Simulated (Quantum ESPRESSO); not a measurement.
System: HgTe (Coloradoite), space group F-43m.

Symmetry: F-43m, No. 216, cubic system. The conventional cell has a = 6.525 Å, b = 6.525 Å, c = 6.525 Å, α = 90.00°, β = 90.00°, γ = 90.00°. Nearest to Hg lie 4 Te at 2.83 Å. Te has 4 Hg at 2.83 Å nearest. Farther neighbours and most contacts between anions are not listed.

```cif
data_structure
_symmetry_space_group_name_H-M 'P 1'
_symmetry_Int_Tables_number 1
_cell_length_a 4.6142
_cell_length_b 4.6142
_cell_length_c 4.6142
_cell_angle_alpha 60.000
_cell_angle_beta 60.000
_cell_angle_gamma 60.000
_cell_volume 69.47
loop_
_atom_site_label
_atom_site_type_symbol
_atom_site_fract_x
_atom_site_fract_y
_atom_site_fract_z
_atom_site_occupancy
Hg1 Hg 0.00000 0.00000 0.00000 1
Te2 Te 0.25000 0.25000 0.25000 1
```

Level of theory: DFT PBEsol, scalar-relativistic, plane waves, GBRV ultrasoft pseudopotentials, in Quantum ESPRESSO 7.5. Settings: cutoff 40 Ry, 10×10×10 k-mesh, Marzari-Vanderbilt occupations, smearing width 0.02 Ry, acoustic sum rule “simple”.

Unit eigenvectors of the mass-weighted matrix after the sum rule; no LO-TO term.

The database entry behind the starting cell differs from later determinations by our own check (about 0.5 % short), so it need not match the best structure at ambient conditions.

Q: Predict the vibrational modes at Γ.

2 atoms give 6 modes, of which three are translations at zero and 3 are optical. In the optical mode the centre of mass rests, so Te takes the share M(Hg)/(M(Te) + M(Hg)) = 61 % of the kinetic energy. The highest mode in this list at Γ, 111.1 cm⁻¹, has its largest share on Te (61 % of the kinetic energy).

Modes at Γ, with each element's share of the kinetic energy:

```
mode  frequency (cm⁻¹)  symmetry  Hg %  Te %
   1               0.0  acoustic    61    39
   2               0.0  acoustic    61    39
   3               0.0  acoustic    61    39
   4             111.1        T2    39    61
   5             111.1        T2    39    61
   6             111.1        T2    39    61
```

Displacements in mode 4 (111.1 cm⁻¹), the largest set to 1:
```
Hg1  0.00 -0.64  0.00
Te2  0.00  1.00  0.00
```

Wall times in the study that this comes from, which may hold more runs than are used here (PBEsol, HgTe, 2 atoms, k-mesh 10×10×10, cutoff 40 Ry), on shared hosts:

| program | run | hardware | wall time |
| --- | --- | --- | --- |
| Quantum ESPRESSO's pw.x | SCF | 4 MPI ranks of Arm Neoverse V1 | 10 s |
| Quantum ESPRESSO's ph.x | phonons by linear response | 4 MPI ranks of Arm Neoverse V1 | 2 min |
| Quantum ESPRESSO's dynmat.x | zone-centre modes, IR and Raman | 1 thread of Arm Neoverse V1 | 0.45 s |

Each time is that of one step. Some steps read the files of earlier runs, which need not all be listed here.

[Host names and launcher messages were left out of these logs when they were recorded.]

[Logs are printed without paths, hosts, clocks, repeated set-up lines and the standing remarks that a program may print on its own settings, such as how far it seeks lower states.]

[Hosts, paths, dates, database ids (printed as entryN), source tags and the programs' standing remarks are cut or masked in the printed files.]
